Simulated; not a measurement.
**HfS3 (layers cut from the bulk crystal): the gap up the ladder of methods**

Wanted: a ladder of band gaps for HfS3 (layers cut from the bulk crystal), cheapest first.

Main program and level: unnamed code; density functionals, hybrids and G0W0, plane waves, PAW.

### 1. Set-up

The cell holds 8 atoms: 6 S and 2 Hf. Cell: a = 4.992 Å, b = 3.539 Å, c = 34.800 Å, α = 90.0°, β = 90.0°, γ = 90.0°. It derives from HfS3. Vacuum lies along c.

The structure was relaxed with PBEsol-D3(BJ). At the settings of the band run the largest force is still 0.07 eV/Å. The runs that relaxed it are not among those shown. Spin-orbit coupling is left out unless a step names it. The Coulomb interaction is cut off across the vacuum.

### 2. PBEsol on the 4×6×1 mesh

Levels along a band path, at the cheap level, show where the edges lie and whether the meshes to come will hold them.

This step: DFT, PBEsol, plane waves, PAW; PAW set soft_1.

Input file input.yaml:

```yaml
crystal:
  lattice:
    - [4.9917651798, 0.0, 0.0]
    - [0.0, 3.5386691292, 0.0]
    - [0.0, 0.0, 34.8]
  atoms:
    - { symbol: S, position: [0.4648247669, 0.75, 0.4163416915] }
    - { symbol: S, position: [0.8839803999, 0.75, 0.4163493427] }
    - { symbol: Hf, position: [0.6743789987, 0.25, 0.4605706274] }
    - { symbol: S, position: [0.1743810998, 0.25, 0.4861492344] }
    - { symbol: S, position: [0.6743778502, 0.75, 0.5138507656] }
    - { symbol: Hf, position: [0.1743799513, 0.75, 0.5394293726] }
    - { symbol: S, position: [0.9647785501, 0.25, 0.5836506573] }
    - { symbol: S, position: [0.3839341831, 0.25, 0.5836583085] }
  periodic: [true, true, false]
kpoints:
  mp_grid: { grid: [4, 6, 1] }
  band_path:
    path: [[0, 0, 0], [0.5, 0, 0], [0.5, 0.5, 0], [0, 0.5, 0], [0, 0, 0]]
    npoints: 10
hamiltonian:
  xc: pbesol
  pseudopotentials: { kind: paw, paw: { folder: soft_1 }, xc_functional: pbe }
scf:
  occupations: { method: fermi_dirac, width: 0.02 }
  n_extra_bands: 6
output:
  eigenvalues: true
  forces: true
  stress: true
  write_density: true
  write_potential: true
  elf: true
  volumetric_format: npy
```

Launch:

```console
> dft run input.yaml --threads 4 --pin off --max-ram 17510MiB --backend cpu --events-out ev --progress --plain --runs-dir out
```

Numbers of over 12 decimals in the logs are rounded to 6 here.

Log:

```text
scf.n_extra_bands = 6 over 44 filled bands (N_el = 88.0): the run solves 50 bands
Engine: dft, x86_64-unknown-linux-gnu
Pseudopotentials: kind: paw
Pseudopotential: S, paw, valence charge 6, recommended cutoff 420 eV (normal), soft_1/S.paw
Pseudopotential: Hf, paw, valence charge 26, recommended cutoff 420 eV (normal), soft_1/Hf.paw
Functional definition: PBEsol
  exchange = pbesol_x
  correlation = pbesol_c
Crystal: 8 atoms, lattice volume = 614.714 Å³
Basis set: ecut = 420 eV, 12035 PW (Γ), exchange–correlation on 72×48×480 points (8 copies of the dense FFT grid, shifted against one another)
Bands: 50, of which v1, the nominal top of the filled ones, is band 44 counted from 1 (43 counted from 0)
Symmetry: 4 space group operations
Space group: P21/m (ITA 11), of the structure as read, at distance tolerance 8.5e-5 Å
k-points: 12 of 24
Non-local potential: S, projectors of the file, l = 0: 2, l = 1: 2, l = 2: 1
Non-local potential: Hf, projectors of the file, l = 0: 3, l = 1: 2, l = 2: 2, l = 3: 3
PAW form: soft (Blöchl's): semilocal exchange-correlation on the pseudo side does not see the compensation charge
PAW frozen core: S, regenerated for the run's functional, and the local potential with it (the file was generated under x = pbe(κ = 0.804, μ = 0.219515), c = pbe(β = 0.066725))
PAW frozen core: Hf, regenerated for the run's functional, and the local potential with it (the file was generated under x = pbe(κ = 0.804, μ = 0.219515), c = pbe(β = 0.066725))
PAW one-centre angular grid: S, 110 points (default); XC on 64 Gauss nodes
PAW one-centre angular grid: Hf, 590 points (default); XC on 64 Gauss nodes
Initial density: superposition of atomic densities (neutral atoms: chi_scale 0, normalization atom)
Initial wavefunctions: pseudopotential atomic-orbital guess
Functional: x = pbesol(κ = 0.804, μ = 0.123457), c = pbesol(β = 0.046)
SCF iter   1: F=—  HF=-36518.219866 eV  |F-HF|=—  |Δ(HF+E_count)|=         —  Δρ=2.31e-2  dr2=4.38e0  ethr=3.10e-3  ⟨swp⟩=13.7  Hψ=4233  notcnv=0
preconditioner: auto → Resta (q_TF=auto, 1.973 Å⁻¹)  ε∞=2.4  [insulator: Δε(μ)=1.279 eV  Ē_g=10.837 eV  σ=0.020 eV  W_gap=1.00  n_scr=72 (ndim 8)  ℏωp=12.7 eV  f_vac=0.726  D(μ)=0.00/eV (n_scr^D=0)  ε∞_Penn≈2.4  vacuum switching on, ρ_ref=8.5e-3 e/Å³]
SCF iter   2: F=—  HF=-36517.005822 eV  |F-HF|=—  |Δ(HF+E_count)|=    1.21e0  Δρ=1.00e-2  dr2=4.40e-1  ethr=3.10e-3  ⟨swp⟩=4.5  Hψ=1484  notcnv=0  defer=24
SCF iter   3: F=—  HF=-36516.912403 eV  |F-HF|=—  |Δ(HF+E_count)|=   9.34e-2  Δρ=3.83e-3  dr2=8.70e-2  ethr=5.00e-4  ⟨swp⟩=3.1  Hψ=1319  notcnv=0  defer=24
SCF iter   4: F=—  HF=-36516.894562 eV  |F-HF|=—  |Δ(HF+E_count)|=   1.78e-2  Δρ=1.38e-3  dr2=8.70e-3  ethr=9.89e-5  ⟨swp⟩=4.4  Hψ=1442  notcnv=0  defer=24
SCF iter   5: F=—  HF=-36516.894149 eV  |F-HF|=—  |Δ(HF+E_count)|=   4.13e-4  Δρ=2.24e-4  dr2=2.67e-4  ethr=9.89e-6  ⟨swp⟩=3.9  Hψ=1691  notcnv=0  defer=24
SCF iter   6: F=—  HF=-36516.894237 eV  |F-HF|=—  |Δ(HF+E_count)|=   8.83e-5  Δρ=1.22e-4  dr2=2.13e-4  ethr=3.04e-7  ⟨swp⟩=3.2  Hψ=1388  notcnv=0  defer=24
SCF iter   7: F=—  HF=-36516.894227 eV  |F-HF|=—  |Δ(HF+E_count)|=   9.70e-6  Δρ=5.14e-5  dr2=3.82e-5  ethr=2.42e-7  ⟨swp⟩=3.8  Hψ=1351  notcnv=0  defer=24
SCF iter   8: F=—  HF=-36516.894465 eV  |F-HF|=—  |Δ(HF+E_count)|=   2.37e-4  Δρ=1.86e-5  dr2=2.61e-6  ethr=4.34e-8  ⟨swp⟩=3.1  Hψ=972  notcnv=0  defer=24
SCF iter   9: F=—  HF=-36516.894468 eV  |F-HF|=—  |Δ(HF+E_count)|=   3.27e-6  Δρ=3.41e-6  dr2=1.23e-7  ethr=2.97e-9  ⟨swp⟩=3.2  Hψ=1379  notcnv=0  defer=24
SCF iter  10: F=-36516.894468 eV  HF=-36516.894468 eV  |F-HF|=1.64e-9  |Δ(HF+E_count)|=   5.75e-8  Δρ=7.30e-7  dr2=5.24e-9  ethr=1.14e-10  ⟨swp⟩=27.8  Hψ=7619  notcnv=0
SCF 1 converged in 10 iterations: F = -36516.894468 eV  dr2 = 5.24e-9
[...]
NSCF: frozen V_eff on 41 k-points
WARN: The output density's exchange-correlation potential varies sharply where the density is thin. Do not read a vacuum level from v_tot or v_xc, or from such a field of the output density. On a cell that repeats whose density bears no net charge and no dipole along the vacuum's axis use v_es (v_loc + v_h of the components); under efield.dipole_correction with no amplitude use v_es + v_field, which holds any externa [...]
SCF converged after 10 iterations
Free energy (F): -36516.894468 eV
Harris-Foulkes:  -36516.894468 eV  (|F-HF|=1.64e-9)
Internal energy: -36516.894468 eV  (E = F + TS)
E sigma→0 (E₀):  -36516.894468 eV
Fermi energy:    -5.379708 eV
--- Per-component energies (eV) ---
  E_band       = -1687.102719
  E_kinetic    = 1451.764060
  E_local      = -274235.216214  (includes V_loc(G=0)·N_el)
  E_nonlocal   = 343.774291
  E_hartree    = 135970.430057
  E_xc         = -1058.479244
  E_vxc        = -1006.454285  (∫ρ·V_xc dr)
  E_paw        = -18706.681881  (= ΣΔE_a)
  E_vpaw       = -181.810842  (= ΣTr[D̂ρ^β])
  E_aug_tail   = 0.000184  (compensation charges beyond the density's cutoff)
  E_ewald      = 119714.640470
  E_core_change = 2.873809  (= ΣΔE_core)
  E_smearing   = -0.000000  (= −TS)
  E_closure    = 0.000000  (closes the sum)
  Σ components = -36516.894468   (vs F -36516.894468, Δ=0.00e0)
--- Forces (eV/Å), atoms counted from 1 ---
  atom   1  S     -0.00279905    -0.00000000    -0.07164457
  atom   2  S      0.00276972     0.00000000    -0.07190340
  atom   3  Hf     0.00001254     0.00000000    -0.05414851
  atom   4  S     -0.00000309     0.00000000    -0.02018121
  atom   5  S      0.00000309    -0.00000000     0.02018121
  atom   6  Hf    -0.00001254    -0.00000000     0.05414851
  atom   7  S     -0.00276972    -0.00000000     0.07190340
  atom   8  S      0.00279905     0.00000000     0.07164457
  max |Σ_I F_I| component: 2.78e-17 eV/Å
--- 2D stress c σ (N/m, compression-positive) ---
        1.842248      -0.000000       0.000000
       -0.000000       1.840528       0.000000
        0.000000       0.000000       0.000000
  P = ½ c Tr σ = 1.8414 N/m
--- Band table (eV; the first three rows and the last of 12) ---
  k-point 0: bands = [... 40 lower, -6.2826, -6.1429, -5.9533, -5.8995, -4.9467, -4.1284, -2.0009, -1.8962 (-1.8962°), ... 2 higher]
  k-point 1: bands = [... 40 lower, -6.6839, -6.5788, -6.3591, -6.3377, -4.0189, -3.3436, -2.0303, -1.8885, ... 2 higher]
  k-point 2: bands = [... 40 lower, -7.4896, -7.4303, -6.6545, -6.6510, -2.6159, -2.5382, -1.9832, -1.7095, ... 2 higher]
  k-point 11: bands = [... 40 lower, -7.5740, -7.5740, -7.0236, -7.0236, -4.4467, -4.4467, -2.2656, -2.2656, ... 2 higher]
  ° read free of the cell's end (the report's vacuum.weakly_bound_levels)
```

Run time: 9.7 s. Hardware: 4 threads of Intel Xeon 6975P-C (Granite Rapids), shared host; peak memory 1.4 GiB.

Numbers from this step:

```yaml
filled_bands: 44
gap: 0.8548 eV
valence_top_at: k = (0.200, 0.000, 0.000)
conduction_bottom_at: Γ
least_direct_gap: 0.9429 eV
cell_height: 34.8 Å
thickness_between_outer_atoms: 5.823 Å
ionisation_potential_top_face: 5.802 eV
electron_affinity_top_face: 4.947 eV
```

The gap is indirect, with the least direct gap 0.09 eV higher.

### 3. PBEsol+SOC on the 6×8×1 mesh

Spin-orbit coupling can split or shift the edges; a non-collinear run measures by how much.

This step: DFT, PBEsol with spin-orbit coupling, plane waves, PAW; PAW set soft_1.

Edit input.yaml of step 2 so:

```diff
@@ -16,3 +16,3 @@
 kpoints:
-  mp_grid: { grid: [4, 6, 1] }
+  mp_grid: { grid: [6, 8, 1] }
   band_path:
@@ -22,6 +22,9 @@
   xc: pbesol
-  pseudopotentials: { kind: paw, paw: { folder: soft_1 }, xc_functional: pbe }
+  pseudopotentials: { kind: paw_fr, paw: { folder: soft_1 }, xc_functional: pbe }
 scf:
   occupations: { method: fermi_dirac, width: 0.02 }
-  n_extra_bands: 6
+  n_extra_bands: 12
+magnetization:
+  noncollinear: true
+  spin_orbit: true
 output:
@@ -30,5 +33 @@
   stress: true
-  write_density: true
-  write_potential: true
-  elf: true
-  volumetric_format: npy
```

Log:

```text
[...]
non-collinear run that drives no moment, with spin-orbit: no starting moment large enough to seed its density (crystal.atoms[].spin), no starting occupations that ask for one, no magnetisation constraint and no magnetic field, so the semilocal B_xc is pinned to zero
Crystal: 8 atoms, lattice volume = 614.714 Å³
Basis set: ecut = 420 eV, 12035 PW (Γ), exchange–correlation on 72×48×480 points (8 copies of the dense FFT grid, shifted against one another)
Bands: 100, of which v1, the nominal top of the filled ones, is band 88 counted from 1 (87 counted from 0)
Symmetry: 4 space group operations + 4 with time reversal
[...]
k-points: 20 of 48
Projection manifold: j_resolved (fully-relativistic pseudo-atomic orbitals)
[...]
atom   4  S     -0.00000107     0.00000000    -0.00755491
  atom   5  S      0.00000107    -0.00000000     0.00755491
  atom   6  Hf    -0.00001845    -0.00000000     0.04400439
  atom   7  S     -0.03828155    -0.00000000     0.07227257
  atom   8  S      0.03831625     0.00000000     0.07203517
  max |Σ_I F_I| component: 1.39e-17 eV/Å
--- 2D stress c σ (N/m, compression-positive) ---
        1.637049      -0.000000       0.000000
       -0.000000       1.633899       0.000000
        0.000000       0.000000       0.000000
  P = ½ c Tr σ = 1.6355 N/m
--- Band table (eV; the first three rows and the last of 20) ---
  k-point 0: bands = [... 84 lower, -5.9792, -5.9792, -5.8664, -5.8664, -4.9393, -4.9393, -4.1243, -4.1243, ... 8 higher]
  k-point 1: bands = [... 84 lower, -6.2894, -6.2894, -6.1321, -6.1321, -4.3513, -4.3513, -3.5897, -3.5897, ... 8 higher]
  k-point 2: bands = [... 84 lower, -6.5927, -6.5927, -6.5214, -6.5214, -3.3164, -3.3164, -2.9033, -2.9033, ... 8 higher]
  k-point 19: bands = [... 84 lower, -7.0234, -7.0234, -7.0234, -7.0234, -4.4503, -4.4503, -4.4503, -4.4503, ... 8 higher]
[key lines of the parts left out:]
SCF converged after 10 iterations
Magnetization: |M| = 0.0000 μB,  M = (+0.0000, +0.0000, +0.0000) μB
Free energy (F): -36553.393501 eV
Fermi energy:    -5.360644 eV
```

Elapsed: 2.5 min, on 4 threads; peak memory 4.1 GiB; 9.6 min of CPU time.

This step gave:

```
filled bands                    : 88
gap                             : 0.8570 eV
valence top at                  : k = (0.167, 0.000, 0.000)
conduction bottom at            : Γ
least direct gap                : 0.9271 eV
cell height                     : 34.8 Å
thickness between outer atoms   : 5.823 Å
ionisation potential (top face) : 5.796 eV
electron affinity (top face)    : 4.939 eV
```

The gap is that of PBEsol.

### 4. HSE06 on the 2×4×1 mesh

The screened hybrid is the usual rung above semilocal functionals: a quarter of exact exchange, cut off beyond a few ångström.

This step: DFT, HSE06, plane waves, PAW; PAW set soft_1.

Edit input.yaml of step 3 so:

```diff
@@ -16,18 +16,24 @@
 kpoints:
-  mp_grid: { grid: [6, 8, 1] }
+  mp_grid: { grid: [2, 4, 1] }
   band_path:
-    path: [[0, 0, 0], [0.5, 0, 0], [0.5, 0.5, 0], [0, 0.5, 0], [0, 0, 0]]
-    npoints: 10
+    path:
+      - [0.0, 0.0, 0.0]
+      - [0.5, 0.0, 0.0]
+      - [0.5, 0.5, 0.0]
+      - [0.0, 0.5, 0.0]
+      - [0.2, 0.0, 0.0]
+      - [0.05, 0.0, 0.0]
+    npoints: 1
 hamiltonian:
-  xc: pbesol
-  pseudopotentials: { kind: paw_fr, paw: { folder: soft_1 }, xc_functional: pbe }
+  xc: hse06
+  pseudopotentials: { kind: paw, paw: { folder: soft_1 } }
 scf:
-  occupations: { method: fermi_dirac, width: 0.02 }
-  n_extra_bands: 12
-magnetization:
-  noncollinear: true
-  spin_orbit: true
+  occupations: { method: fixed }
+  n_extra_bands: 6
+  convergence: { dr2_threshold: 1.0e-10 }
 output:
   eigenvalues: true
-  forces: true
-  stress: true
+  write_density: true
+  write_potential: true
+  elf: true
+  volumetric_format: npy
```

Log:

```text
[...]
exact exchange: scf.exx.singularity resolves to wigner_seitz, which cuts the screened interaction at the faces of the exchange supercell's Wigner-Seitz cell, so that each pair interacts once, at the shortest of its separations (the periodic images that this leaves out come, for a point-like exchange hole, to about 0.002 eV on a filled level). The cut falls within the interaction's reach, and what an exchange supercel [...]
[...]
k-point 0: bands = [... 40 lower, -6.8867, -6.7592, -6.5763, -6.5720, -4.5847, -3.6911, -1.6124, -1.3910, ... 2 higher]
  k-point 1: bands = [... 40 lower, -7.7889, -7.5788, -7.3215, -7.1881, -2.8404, -2.3942, -1.4798, -1.3123, ... 2 higher]
  k-point 2: bands = [... 40 lower, -8.6132, -8.6132, -7.4365, -7.4365, -1.7325, -1.7325, -0.9481, -0.9481, ... 2 higher]
  k-point 5: bands = [... 40 lower, -8.3427, -8.3427, -7.7372, -7.7372, -3.9091, -3.9091, -1.8281, -1.8281, ... 2 higher]
  the weakly bound empty levels are not read free of the cell's end (exact_exchange)
[key lines of the parts left out:]
Free energy (F): -36870.081224 eV
Fermi energy:    -6.572005 eV
```

Wall time 2.8 min (4 threads); peak memory 8.4 GiB.

This step gave:

```yaml
gap: 1.850 eV
valence_top_at: k = (0.200, 0.000, 0.000)
conduction_bottom_at: Γ
least_direct_gap: 1.967 eV
ionisation_potential_top_face: 6.435 eV
electron_affinity_top_face: 4.585 eV
```

The gap stands +1.00 eV against PBEsol.

### 5. PBE0 on the 2×4×1 mesh

PBE0 differs from HSE06 by long-range exchange, so the pair shows what that tail is worth.

This step: DFT, PBE0, plane waves, PAW; PAW set soft_1.

Edit input.yaml of step 4 so:

```diff
@@ -27,3 +27,3 @@
 hamiltonian:
-  xc: hse06
+  xc: pbe0
   pseudopotentials: { kind: paw, paw: { folder: soft_1 } }
@@ -32,8 +32,3 @@
   n_extra_bands: 6
-  convergence: { dr2_threshold: 1.0e-10 }
 output:
   eigenvalues: true
-  write_density: true
-  write_potential: true
-  elf: true
-  volumetric_format: npy
```

Log:

```text
[...]
Crystal: 8 atoms, lattice volume = 614.714 Å³
Basis set: ecut = 420 eV, 12035 PW (Γ)
Bands: 50, of which v1, the nominal top of the filled ones, is band 44 counted from 1 (43 counted from 0)
Symmetry: 4 space group operations
[...]
k-points: 6 of 8
[...]
SCF iter   8: F=-36865.722821 eV  HF=-36865.722833 eV  |F-HF|=1.15e-5  |Δ(HF+E_count)|=   2.45e-5  Δρ=3.77e-5  dr2=1.47e-5  ethr=5.54e-8  ⟨swp⟩=4.3  Hψ=1035  notcnv=0
[...]
k-point 0: bands = [... 40 lower, -7.2674, -7.1392, -6.9469, -6.9422, -4.2340, -3.3331, -1.2571, -1.0255, ... 2 higher]
  k-point 1: bands = [... 40 lower, -8.1806, -7.9615, -7.7127, -7.5760, -2.4751, -2.0265, -1.1189, -0.9513, ... 2 higher]
  k-point 2: bands = [... 40 lower, -9.0061, -9.0061, -7.8252, -7.8252, -1.3719, -1.3719, -0.5719, -0.5719, ... 2 higher]
  k-point 5: bands = [... 40 lower, -8.7332, -8.7332, -8.1275, -8.1275, -3.5371, -3.5371, -1.4637, -1.4637, ... 2 higher]
  the weakly bound empty levels are not read free of the cell's end (exact_exchange)
[key lines of the parts left out:]
Free energy (F): -36866.652481 eV
Fermi energy:    -6.942244 eV
```

The job ended after 2.4 min (4 threads; peak memory 8.4 GiB).

This step gave:

| Item | Value |
| --- | --- |
| gap | 2.558 eV |
| valence top at | k = (0.200, 0.000, 0.000) |
| conduction bottom at | Γ |
| least direct gap | 2.685 eV |
| ionisation potential (top face) | 6.792 eV |
| electron affinity (top face) | 4.234 eV |

The gap stands +1.70 eV against PBEsol.

(Continued in part 2 of 2.)

[Paths, hosts, dates, memory and timing lines, banners, echoed tables and standing remarks are left out of the program output.]

[Logs are printed without paths, hosts, clocks, repeated set-up lines and the standing remarks that a program may print on its own settings, such as how far it seeks lower states.]

[Runs of the session that timed out or met a known fault of the program may be left out.]

[Cells called generated may have been cut or substituted from an entry of the Crystallography Open Database or the Materials Project.]

[Hosts, paths, dates, database ids (printed as entryN), source tags and the programs' standing remarks are cut or masked in the printed files.]
